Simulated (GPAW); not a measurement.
Entries from a set of simulations; values are calculated unless marked as measured.

**Na2MoO4 (Fd-3m): the Na K absorption edge**

Symmetry: Fd-3m, No. 227, cubic system. Conventional cell: a = 9.109 Å, b = 9.109 Å, c = 9.109 Å, α = 90.00°, β = 90.00°, γ = 90.00°. Nearest to Mo lie 4 O at 1.77 Å. Nearest to Na lie 6 O at 2.40 Å. Nearest to O lie 1 Mo at 1.77 Å and 3 Na at 2.40 Å. Farther neighbours and most contacts between anions are not listed.

```yaml
method: X-ray absorption from dipole matrix elements to empty bands, plane-wave PAW LDA (and 1 further level or step)
program: GPAW 26.7.0
settings_of_one_run: absorber element Na, edge K, core hole FCH, cutoff 500 eV, 4×4×4 k-mesh, smearing width 0.02 eV, charge keyword 0 e, hole distance 6.441 Å, k mesh spectrum 4×4×4, empty bands 125, core width tabulated 0.3 eV
cost: 5 runs, 8.5 min in all on 4 MPI ranks of Arm Neoverse V2, shared host (the runs of this entry)
notes: The holes are only 6.4 Å apart, so the shape is probably not converged with cell size; no larger cell was run here. The mesh is coarse (0.30 Å⁻¹ between points), so small maxima may be mesh ripples. The structure is a published determination, not relaxed.
absorber_and_edge: Na K, atom 3 of the ground-state input (counted from 1)
surroundings: 6 O at 2.40 Å (octahedral, site symmetry -3m)
highest_intensity_below_16_ev: 12.5 eV above the zero, height 2.02
photon_energy_of_the_zero_with_the_added_terms: 1064.4 eV (raw 1076.3 eV; LDA puts this hole about 6 eV below PBE, itself good to a few eV)
```

The Na K edge of atom 3, with 6 O at 2.40 Å (octahedral, site symmetry -3m), has its highest intensity of the first 16 eV at 12.5 eV above the zero, near 1077 eV in photon energy (LDA puts this hole about 6 eV below PBE, itself good to a few eV), 2.0 times the mean level of the first 20 eV (Gaussian full width 0.9 eV up to 4 eV, rising linearly to 3.5 eV at 25 eV). With each curve scaled to its own mean, the area from −2 to 6 eV with the hole is 5.2 against 2.3, and the centre of weight from −1 to 20 eV moves by -2.5 eV: the hole pulls the absorber's empty states down.

[Logs are printed without paths, hosts, clocks, repeated set-up lines and the standing remarks that a program may print on its own settings, such as how far it seeks lower states.]

[Hosts, paths, dates, database ids (printed as entryN), source tags and the programs' standing remarks are cut or masked in the printed files.]

[Lists of maxima count a maximum above −3 eV only where it reaches 4 % of the highest in the window and stands out from its surroundings by 2 % of it (1.5 % where it reaches 55 %); shoulders and weaker maxima are passed over, and of the rest the first, up to two pre-edge ones and the few strongest are named.]
